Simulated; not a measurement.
### Amorphous Si0.7Ge0.3 (77 atoms): geometry optimisation

The cell holds 77 atoms: 54 Si and 23 Ge. Cell: a = 11.826 Å, b = 11.826 Å, c = 11.826 Å, α = 90.0°, β = 90.0°, γ = 90.0°. 77 atoms (54 Si, 23 Ge) placed at random at 3.2 g/cm^3, melted at 3500 K for 10 ps at fixed volume with the Tersoff potential (Tersoff, Phys. Rev. B 39, 5566 (1989)). Quenched from 3500 K to 500 K at 20 K/ps and fixed volume, annealed at 1200 K for 50 ps, held 5 ps, then minimised at fixed cell.; then relaxed.

* method: Kohn-Sham DFT, PBE, PAW (set soft_2), plane waves
* program: unnamed code
* settings of one run: cutoff 420 eV, 1×1×1 k-mesh, Gaussian occupations, smearing width 0.025 eV, threads 4, repeats 1×1×1, PAW set soft 2
* cost: 3 runs, 3.5 min in all on 4 threads of Arm Neoverse V1, shared host (the runs of this entry)
* notes: One k-point samples the zone, so gaps and level spacings can miss the band edges. Between filled and empty levels lie 0.251 eV (at Γ alone); a semilocal functional tends to put such gaps too low. In a disordered cell it changes from sample to sample, and tail or defect levels can set it.
* energy change in the relaxation: -35.33 meV/atom
* r.m.s. displacement: 0.2893 Å
* largest displacement: 1.267 Å
* free energy per atom: -1728.5428 eV/atom
* pressure: 0.2656 GPa
* r.m.s. force component: 0.00996 eV/Å
* spacing of highest filled and lowest empty level: 0.2509 eV
* wall time of the 3 DFT runs: 3.5 min

Relaxation lowers the energy by 35.3 meV/atom and moves atoms by 0.29 Å r.m.s.; the r.m.s. force component goes from 0.25 to 0.0100 eV/Å. By the final cutoffs 5 of 159 bonded pairs parted and 4 joined. From the first step to the last the energy fell by 2.720 eV, and the largest move was 1.27 Å (Ge56).

[Hosts, paths, dates, database ids (printed as entryN), source tags and the programs' standing remarks are cut or masked in the printed files.]
